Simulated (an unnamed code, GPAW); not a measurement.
## Optical response of a layer of TiS (model structure)

Aim: how much light one layer of TiS (model structure) absorbs, and at which energies. The structure is a model built here, which may or may not match a known phase. The cell is first relaxed with the unnamed code.

Main program and level: GPAW 26.7.0; DFT, PBE, plane-wave PAW (GPAW data sets), scalar-relativistic, RPA, optical limit.

## Step 1: The structure

The cell holds 4 atoms: 2 Ti and 2 S. Its edges and angles: a = 4.670 Å, b = 4.296 Å, c = 30.104 Å, α = 90.0°, β = 90.0°, γ = 90.0°. All Sn replaced by Ti in a single layer of SnS. Vacuum lies along c. The height across the vacuum is the one that the program set for its solve, not the one typed.

## Step 2: Relaxation

The structure was built or cut out here, so it is relaxed before any spectrum is computed.

This step: DFT, PBE, plane-wave PAW, default files, scalar-relativistic, relaxation (unnamed code).

Input file input.yaml:

```yaml
crystal:
  lattice:
    - [4.66970738, 0.0, 0.0]
    - [0.0, 4.2958291, 0.0]
    - [0.0, 0.0, 18.92544]
  atoms:
    - { symbol: Ti, position: [0.0, 0.0, 0.58327526] }
    - { symbol: Ti, position: [0.5, 0.5, 0.41672474] }
    - { symbol: S, position: [0.0991, 0.0, 0.43572629] }
    - { symbol: S, position: [0.5991, 0.5, 0.56427371] }
  periodic: [true, true, false]
kpoints:
  mp_grid: { grid: [5, 5, 1] }
scf:
  occupations: { method: fermi_dirac, width: 0.05 }
hamiltonian:
  xc: pbe
output:
  forces: true
  stress: true
relax:
  f_tol: 0.02
  max_steps: 50
  cell: {}
```

Started as:

```sh
$ dft run input.yaml --threads 1 --pin off --max-ram 4096MiB --backend cpu --events-out ev --progress --plain --runs-dir out
```

Numbers of over 12 decimals in the logs are rounded to 6 here.

What it wrote:

```text
Warning: crystal.periodic: the lattice vector that does not repeat stood 0.000° off the slab's normal, 18.925 Å along it as the deck builds it. The run solves the slab on a vector along the normal, 30.104 Å long, with every atom where it was (on the deck's vector they left 15.77 Å outside them, and the widest stretch free of ions among them is 2.43 Å). A fractional position that the run reports is one of the run's ce [...]
crystal.periodic: the lattice vector that does not repeat stood 0.000° off the slab's normal, 18.925 Å along it as the deck builds it. The run solves the slab on a vector along the normal, 30.104 Å long, with every atom where it was (on the deck's vector they left 15.77 Å outside them, and the widest stretch free of ions among them is 2.43 Å). A fractional position that the run reports is one of the run's cell, which [...]
band count auto-derived: 23, from the close of a first SCF at 22 (N_el = 36.0; filled up to band 18; 22 by the electrons, moments and atoms)
Engine: dft, x86_64-unknown-linux-gnu
Pseudopotentials: kind: paw
Pseudopotential: Ti, paw, valence charge 12, recommended cutoff 420 eV (normal), Ti.paw
Pseudopotential: S, paw, valence charge 6, recommended cutoff 420 eV (normal), S.paw
Functional definition: PBE
  parameter kappa = 0.804
  parameter beta = 0.066725
  exchange = pbe_x(kappa = kappa, mu = beta*pi^2/3)
  correlation = pbe_c(beta = beta)
Crystal: 4 atoms, lattice volume = 603.896 Å³
Basis set: ecut = 420 eV, 11817 PW (Γ), exchange–correlation on 64×60×432 points (8 copies of the dense FFT grid, shifted against one another)
Bands: 22, of which v1, the nominal top of the filled ones, is band 18 counted from 1 (17 counted from 0)
Symmetry: 4 space group operations
Space group: Pmn21 (ITA 31), of the structure as read, at distance tolerance 8.5e-5 Å
k-points: 9 of 25 (time reversal used)
Non-local potential: Ti, projectors of the file, l = 0: 3, l = 1: 2, l = 2: 3, l = 3: 1
Non-local potential: S, projectors of the file, l = 0: 2, l = 1: 2, l = 2: 2
PAW form: soft (Blöchl's): semilocal exchange-correlation on the pseudo side does not see the compensation charge
PAW one-centre angular grid: Ti, 590 points (default); XC on 64 Gauss nodes
PAW one-centre angular grid: S, 110 points (default); XC on 64 Gauss nodes
Initial density: superposition of atomic densities (neutral atoms: chi_scale 0, normalization atom), corrected by the library's trained network
Initial wavefunctions: pseudopotential atomic-orbital guess
Functional: x = pbe(κ = 0.804, μ = 0.219515), c = pbe(β = 0.066725)
SCF iter   1: F=—  HF=-6800.546105 eV  |F-HF|=—  |Δ(HF+E_count)|=         —  Δρ=3.19e-3  dr2=4.89e-2  ethr=1.77e-3  ⟨swp⟩=7.7  Hψ=1033  notcnv=0
preconditioner: auto → LDOS  [metal: Δε(μ)=0.019 eV  Ē_g=4.579 eV  σ=0.050 eV  W_gap=0.09  n_scr=56 (ndim 8)  ℏωp=6.8 eV  f_vac=0.744  D(μ)=19.61/eV (n_scr^D=150)  β→1.0]
SCF iter   2: F=—  HF=-6800.563023 eV  |F-HF|=—  |Δ(HF+E_count)|=   1.69e-2  Δρ=5.10e-3  dr2=7.02e-2  ethr=1.36e-4  ⟨swp⟩=3.1  Hψ=539  notcnv=0
SCF iter   3: F=—  HF=-6800.557559 eV  |F-HF|=—  |Δ(HF+E_count)|=   5.46e-3  Δρ=3.49e-3  dr2=3.72e-2  ethr=1.36e-4  ⟨swp⟩=3.0  Hψ=429  notcnv=0
SCF iter   4: F=—  HF=-6800.552435 eV  |F-HF|=—  |Δ(HF+E_count)|=   5.12e-3  Δρ=1.41e-3  dr2=7.36e-3  ethr=1.03e-4  ⟨swp⟩=1.7  Hψ=217  notcnv=0
SCF iter   5: F=—  HF=-6800.551098 eV  |F-HF|=—  |Δ(HF+E_count)|=   1.34e-3  Δρ=4.59e-4  dr2=9.49e-4  ethr=2.04e-5  ⟨swp⟩=2.7  Hψ=302  notcnv=0
SCF iter   6: F=—  HF=-6800.551024 eV  |F-HF|=—  |Δ(HF+E_count)|=   7.34e-5  Δρ=1.56e-4  dr2=1.33e-4  ethr=2.64e-6  ⟨swp⟩=2.3  Hψ=323  notcnv=0
SCF iter   7: F=—  HF=-6800.551091 eV  |F-HF|=—  |Δ(HF+E_count)|=   6.67e-5  Δρ=1.04e-4  dr2=3.39e-5  ethr=3.70e-7  ⟨swp⟩=2.8  Hψ=404  notcnv=0
SCF iter   8: F=—  HF=-6800.551264 eV  |F-HF|=—  |Δ(HF+E_count)|=   1.73e-4  Δρ=3.20e-5  dr2=4.68e-6  ethr=9.41e-8  ⟨swp⟩=3.1  Hψ=421  notcnv=0
SCF iter   9: F=—  HF=-6800.551267 eV  |F-HF|=—  |Δ(HF+E_count)|=   3.23e-6  Δρ=1.45e-5  dr2=7.97e-7  ethr=1.30e-8  ⟨swp⟩=2.2  Hψ=304  notcnv=0
SCF iter  10: F=-6800.551268 eV  HF=-6800.551268 eV  |F-HF|=4.28e-9  |Δ(HF+E_count)|=   5.45e-7  Δρ=3.03e-6  dr2=6.14e-8  ethr=2.78e-10  ⟨swp⟩=4.6  Hψ=1077  notcnv=0
SCF 1, on 22 bands, converged in 10 iterations: F = -6800.551268 eV; the run's SCF on all bands comes behind
  greatest PAW one-centre occupation: 0.999 electrons in one spin orbital (limit 2), on the Ti atom at site 1 (counted from 0), in its partial waves of l = 0
Bands: 23, of which v1, the nominal top of the filled ones, is band 18 counted from 1 (17 counted from 0)
Initial density: handed on by an earlier stage of this run
iter 1 solved again at ethr=3.80e-6 eV; its pass at ethr=3.10e-3 eV (dr2=1.37e-3 eV) is discarded
SCF iter   1: F=—  HF=-6800.551270 eV  |F-HF|=—  |Δ(HF+E_count)|=         —  Δρ=7.97e-6  dr2=3.05e-7  ethr=3.80e-6  ⟨swp⟩=4.0  Hψ=3319  notcnv=0
automatic band count: the SCF goes on with 28 bands, as 23 were too few: the levels above may hold too much charge
eigensolver tolerance schedule: the retry pair's looser diagonalisation over-reported the residual by 4490.05 of it (diagonalisation noise at an unbounded share of the residual, at the tolerance the schedule requests for it); recorded, not acted on — ethr = c·dr2/N_el stays at c = 1.0e-1
preconditioner: auto → LDOS  [metal: Δε(μ)=0.028 eV  Ē_g=5.021 eV  σ=0.050 eV  W_gap=0.14  n_scr=56 (ndim 8)  ℏωp=6.8 eV  f_vac=0.743  D(μ)=19.52/eV (n_scr^D=150)  β→1.0]
SCF iter   2: F=—  HF=-6800.551330 eV  |F-HF|=—  |Δ(HF+E_count)|=   5.99e-5  Δρ=9.82e-6  dr2=2.84e-7  ethr=8.47e-10  ⟨swp⟩=4.3  Hψ=675  notcnv=0
SCF iter   3: F=—  HF=-6800.551330 eV  |F-HF|=—  |Δ(HF+E_count)|=   3.53e-8  Δρ=7.70e-6  dr2=1.69e-7  ethr=7.90e-10  ⟨swp⟩=2.0  Hψ=426  notcnv=0
SCF iter   4: F=-6800.551330 eV  HF=-6800.551330 eV  |F-HF|=1.05e-9  |Δ(HF+E_count)|=   1.49e-8  Δρ=1.99e-6  dr2=1.31e-8  ethr=2.78e-10  ⟨swp⟩=3.9  Hψ=822  notcnv=0
SCF 2 converged in 4 iterations: F = -6800.551330 eV  dr2 = 1.31e-8
relax step   1: F+E_penalty+E_count = -6800.55132955 eV  Δ(F+E_penalty+E_count) = +0.000e0 eV  max|allowed force component| = 2.580e0 eV/Å  Δτ_max = 0.0000 Å  P = -10.952 N/m  Ω = 603.896 Å³  fix = [c, alpha, beta]  reactions: c +0.000 N/m  (14 SCF iters, dr2 threshold 1.00e-7 eV, accepted)
Crystal: 4 atoms, lattice volume = 586.009 Å³
Basis set: ecut = 420 eV, 11441 PW (Γ), exchange–correlation on 64×60×432 points (8 copies of the dense FFT grid, shifted against one another)
Bands: 28, of which v1, the nominal top of the filled ones, is band 18 counted from 1 (17 counted from 0)
[...]
relax step  11: F+E_penalty+E_count = -6808.04208310 eV  Δ(F+E_penalty+E_count) = -1.058e0 eV  max|allowed force component| = 1.019e0 eV/Å  Δτ_max = 0.1947 Å  P = -5.090 N/m  Ω = 357.507 Å³  energy of the carried Pulay correction = +1.728e-3 eV  fix = [c, alpha, beta]  reactions: c +0.000 N/m  (7 SCF iters, dr2 threshold 4.00e-7 eV, accepted)
relax step  12: F+E_penalty+E_count = -6808.62453469 eV  Δ(F+E_penalty+E_count) = -5.825e-1 eV  max|allowed force component| = 5.800e-1 eV/Å  Δτ_max = 0.1156 Å  P = -1.644 N/m  Ω = 339.561 Å³  energy of the carried Pulay correction = +1.889e-3 eV  fix = [c, alpha, beta]  reactions: c +0.000 N/m  (7 SCF iters, dr2 threshold 4.00e-7 eV, accepted)
relax step  13: F+E_penalty+E_count = -6808.76415676 eV  Δ(F+E_penalty+E_count) = -1.396e-1 eV  max|allowed force component| = 1.571e-1 eV/Å  Δτ_max = 0.0728 Å  P = +0.114 N/m  Ω = 331.716 Å³  energy of the carried Pulay correction = +1.961e-3 eV  fix = [c, alpha, beta]  reactions: c +0.000 N/m  (6 SCF iters, dr2 threshold 4.00e-7 eV, accepted)
relax step  14: F+E_penalty+E_count = -6808.76982741 eV  Δ(F+E_penalty+E_count) = -5.671e-3 eV  max|allowed force component| = 5.964e-2 eV/Å  Δτ_max = 0.0201 Å  P = -0.024 N/m  Ω = 330.586 Å³  energy of the carried Pulay correction = +1.972e-3 eV  fix = [c, alpha, beta]  reactions: c +0.000 N/m  (5 SCF iters, dr2 threshold 4.00e-7 eV, accepted)
relax step  15: F+E_penalty+E_count = -6808.77016656 eV  Δ(F+E_penalty+E_count) = -3.391e-4 eV  max|allowed force component| = 8.154e-2 eV/Å  Δτ_max = 0.0198 Å  P = +0.215 N/m  Ω = 328.613 Å³  energy of the carried Pulay correction = +1.990e-3 eV  fix = [c, alpha, beta]  reactions: c +0.000 N/m  (5 SCF iters, dr2 threshold 2.22e-7 eV, accepted)
relax step  16: F+E_penalty+E_count = -6808.77078937 eV  Δ(F+E_penalty+E_count) = -6.228e-4 eV  max|allowed force component| = 2.434e-2 eV/Å  Δτ_max = 0.0081 Å  P = -0.077 N/m  Ω = 329.801 Å³  energy of the carried Pulay correction = +1.979e-3 eV  fix = [c, alpha, beta]  reactions: c +0.000 N/m  (5 SCF iters, dr2 threshold 4.00e-7 eV, accepted)
relax step  17: F+E_penalty+E_count = -6808.77084915 eV  Δ(F+E_penalty+E_count) = -5.979e-5 eV  max|allowed force component| = 9.044e-4 eV/Å  Δτ_max = 0.0015 Å  P = +0.001 N/m  Ω = 329.518 Å³  energy of the carried Pulay correction = +1.982e-3 eV  fix = [c, alpha, beta]  reactions: c +0.000 N/m  (4 SCF iters, dr2 threshold 3.70e-8 eV, accepted)
Basis set: ecut = 420 eV, 6525 PW (Γ), exchange–correlation on 48×48×432 points (8 copies of the dense FFT grid, shifted against one another)
Initial wavefunctions: pseudopotential atomic-orbital guess (no wavefunctions were taken with the density)
iter 1 solved again at ethr=1.53e-6 eV; its pass at ethr=3.10e-3 eV (dr2=5.50e-4 eV) is discarded
SCF iter   1: F=—  HF=-6808.767301 eV  |F-HF|=—  |Δ(HF+E_count)|=         —  Δρ=1.32e-4  dr2=6.25e-6  ethr=1.53e-6  ⟨swp⟩=5.4  Hψ=2919  notcnv=0
preconditioner: auto → LDOS  [insulator: Δε(μ)=0.114 eV  Ē_g=8.194 eV  σ=0.050 eV  W_gap=0.51  n_scr=18 (ndim 8)  ℏωp=9.1 eV  f_vac=0.765  D(μ)=2.79/eV (n_scr^D=10)  ε∞_Penn≈2.2  β→1.0]
SCF iter   2: F=—  HF=-6808.767411 eV  |F-HF|=—  |Δ(HF+E_count)|=   1.10e-4  Δρ=3.08e-5  dr2=2.49e-6  ethr=1.74e-8  ⟨swp⟩=3.2  Hψ=514  notcnv=0
SCF iter   3: F=—  HF=-6808.767491 eV  |F-HF|=—  |Δ(HF+E_count)|=   8.00e-5  Δρ=1.13e-5  dr2=3.46e-7  ethr=6.91e-9  ⟨swp⟩=2.9  Hψ=454  notcnv=0
SCF iter   4: F=—  HF=-6808.767492 eV  |F-HF|=—  |Δ(HF+E_count)|=   2.35e-7  Δρ=2.11e-6  dr2=1.27e-8  ethr=9.62e-10  ⟨swp⟩=3.9  Hψ=580  notcnv=0
SCF iter   5: F=—  HF=-6808.767492 eV  |F-HF|=—  |Δ(HF+E_count)|=   2.53e-8  Δρ=4.30e-7  dr2=1.10e-9  ethr=3.54e-11  ⟨swp⟩=3.4  Hψ=510  notcnv=0
SCF iter   6: F=—  HF=-6808.767492 eV  |F-HF|=—  |Δ(HF+E_count)|=   5.33e-9  Δρ=1.34e-7  dr2=4.58e-11  ethr=3.05e-12  ⟨swp⟩=3.3  Hψ=509  notcnv=0
SCF iter   7: F=-6808.767492 eV  HF=-6808.767492 eV  |F-HF|=4.50e-10  |Δ(HF+E_count)|=   1.60e-9  Δρ=3.19e-8  dr2=5.14e-12  ethr=1.00e-12  ⟨swp⟩=14.2  Hψ=1698  notcnv=0
SCF 19 converged in 7 iterations: F = -6808.767492 eV  dr2 = 5.14e-12
relax step  18: F+E_penalty+E_count = -6808.76749173 eV  Δ(F+E_penalty+E_count) = +3.357e-3 eV  max|allowed force component| = 1.229e-3 eV/Å  Δτ_max = 0.0000 Å  P = +0.006 N/m  Ω = 329.518 Å³  fix = [c, alpha, beta]  reactions: c +0.000 N/m  stress off target by 6.20e-3 N/m on what of the cell is left free  SCF on the basis re-selected at this cell (its energy is not comparable with the rows above)  (7 SCF iters)
basis re-selected at this cell: Δ(F+E_penalty+E_count) = +3.357e-3 eV, ΔP = +0.004 N/m vs the last step (what re-selecting the basis moved, of the pressure what is left beyond the Pulay correction that the steps carried, after the strain that the cell walked since its last selection, with what the two solves' SCF thresholds leave and, on support functions, any second-order correction that the steps lacked; it is no measure of the basis error at this ecutwfc). The dense FFT grid was sized anew with the basis: this SCF ran on 24×24×216 points, the steps before it on 32×30×216, so part of this shift can come from that change (see relax.cell in the input reference). [rest of the remark cut]
SCF converged after 7 iterations
Free energy (F): -6808.767492 eV
Harris-Foulkes:  -6808.767492 eV  (|F-HF|=4.50e-10)
Internal energy: -6808.744409 eV  (E = F + TS)
E sigma→0 (E₀):  -6808.755951 eV
Entropy (-TS):   -0.023082 eV (-5.771 meV/atom)
Fermi energy:    -3.954879 eV
--- Per-component energies (eV) ---
  E_band       = -893.983171
  E_kinetic    = 765.000657
  E_local      = -66808.834061  (includes V_loc(G=0)·N_el)
  E_nonlocal   = 73.569415
  E_hartree    = 32925.954680
  E_xc         = -392.151375
  E_vxc        = -422.855975  (∫ρ·V_xc dr)
  E_paw        = -3296.681794  (= ΣΔE_a)
  E_vpaw       = -352.773091  (= ΣTr[D̂ρ^β])
  E_aug_tail   = 0.000244  (compensation charges beyond the density's cutoff)
  E_ewald      = 29924.397825
  E_smearing   = -0.023082  (= −TS)
  E_closure    = -0.000000  (closes the sum)
  Σ components = -6808.767492   (vs F -6808.767492, Δ=0.00e0)
--- Forces (eV/Å), atoms counted from 1 ---
  atom   1  Ti     0.00008895     0.00000000    -0.00122850
  atom   2  Ti     0.00008895     0.00000000     0.00122850
  atom   3  S     -0.00008896    -0.00000000    -0.00110273
  atom   4  S     -0.00008896    -0.00000000     0.00110273
  max |Σ_I F_I| component: 1.52e-8 eV/Å
--- 2D stress c σ (N/m, compression-positive) ---
        0.005215       0.000000       0.000000
        0.000000       0.006200       0.000000
        0.000000       0.000000       0.000000
  P = ½ c Tr σ = 0.0057 N/m
--- Band table (eV; the first three rows and the last of 9) ---
  k-point 0: bands = [... 14 lower, -6.6688, -6.5749, -6.5747, -4.6313, -4.0141, -3.9000, -3.8999, -2.7493, ... 6 higher]
  k-point 1: bands = [... 14 lower, -7.4767, -7.0192, -5.4516, -4.2310, -4.0141, -3.6600, -3.2074, -3.0362, ... 6 higher]
  k-point 2: bands = [... 14 lower, -7.9415, -7.7567, -4.9426, -4.0638, -3.6515, -3.2303, -2.9831, -2.6558, ... 6 higher]
  k-point 8: bands = [... 14 lower, -8.1603, -7.8210, -5.7107, -5.5489, -2.7942, -2.7642, -2.1116, -2.1099, ... 6 higher]
  the weakly bound empty levels are not read free of the cell's end (no_gap_told)
--- Relaxed structure (17 steps of the walk, 17 accepted, 1 SCFs on fresh bases) ---
  F+E_penalty+E_count = -6808.76749173 eV   max|allowed force component| = 1.229e-3 eV/Å   (the final SCF, on the basis selected at the relaxed cell)
  cell:  # Å, volume = 329.5177 Å³
    - [3.308488, 0.0, 0.0]
    - [0.0, 3.308444, 0.0]
    - [0.0, 0.0, 30.104084]
  atoms:
    - { symbol: Ti, position: [0.049548, 0, 0.342385] }
    - { symbol: Ti, position: [0.549548, 0.500000, 0.286282] }
    - { symbol: S, position: [0.049552, 0, 0.259404] }
    - { symbol: S, position: [0.549552, 0.500000, 0.369263] }
```

It took 2.6 min on 1 thread of Intel Xeon Platinum 8488C (Sapphire Rapids), shared host; peak memory 0.73 GiB.

With the open boundary the program solves in a cell lengthened to 30.1 Å along the normal; volumes below are of that cell.

Relaxation path:

| step | energy less that of the first step (eV) | largest force component (eV/Å) | volume (Å³) |
| --- | --- | --- | --- |
| 1 | 0.0000 | 2.5802 | 603.90 |
| 2 | -1.5024 | 2.3797 | 586.01 |
| 3 | -2.8578 | 1.7560 | 568.75 |
| 4 | -3.9323 | 1.0477 | 547.88 |
| 5 | -4.6885 | 0.7578 | 525.92 |
| 6 | -5.1553 | 0.2995 | 503.56 |
| 7 | -5.4530 | 0.1572 | 471.36 |
| 8 | -5.5678 | 0.2740 | 437.63 |
| 9 | -5.7347 | 0.4952 | 412.13 |
| 10 | -6.4326 | 1.3795 | 383.78 |
| 11 | -7.4908 | 1.0188 | 357.51 |
| 12 | -8.0732 | 0.5800 | 339.56 |
| 13 | -8.2128 | 0.1571 | 331.72 |
| 14 | -8.2185 | 0.0596 | 330.59 |
| 15 | -8.2188 | 0.0815 | 328.61 |
| 16 | -8.2195 | 0.0243 | 329.80 |
| 17 | -8.2195 | 0.0009 | 329.52 |
| 18* | -8.2162 | 0.0012 | 329.52 |

Relaxation steps marked * repeat the geometry before them on a plane-wave basis chosen anew for their cell, so energy and pressure can jump there.

Forces are held to the 4 operations that the run works with; a distortion that breaks them can't arise in this run.

| cell as run | before | after | change |
| --- | --- | --- | --- |
| a (Å) | 4.670 | 3.308 | -29.1 % |
| b (Å) | 4.296 | 3.308 | -23.0 % |

The atoms that moved most (Å, along periodic axes as changes of fractional coordinates times the final cell, across vacuum about the mean position):

| atom | dx | dy | dz | length |
| --- | --- | --- | --- | --- |
| Ti1 | 0.164 | 0.000 | -0.732 | 0.750 |
| Ti2 | 0.164 | 0.000 | 0.732 | 0.750 |
| S4 | -0.164 | 0.000 | 0.437 | 0.467 |
| S3 | -0.164 | 0.000 | -0.437 | 0.467 |

The relaxed structure:

```
Ti S
1.0
     3.30849    0.00000    0.00000
     0.00000    3.30844    0.00000
     0.00000    0.00000   30.10408
Ti S
2 2
Direct
  0.04955 0.00000 0.34238
  0.54955 0.50000 0.28628
  0.04955 0.00000 0.25940
  0.54955 0.50000 0.36926
```

The relaxation ends with a largest force component of 0.0012 eV/Å.

(Part 1 of 2 ends here.)

[Machine, clock and banner lines and Python warnings are left out of the logs.]

[Logs are printed without paths, hosts, clocks, repeated set-up lines and the standing remarks that a program may print on its own settings, such as how far it seeks lower states.]

[Hosts, paths, dates, database ids (printed as entryN), source tags and the programs' standing remarks are cut or masked in the printed files.]
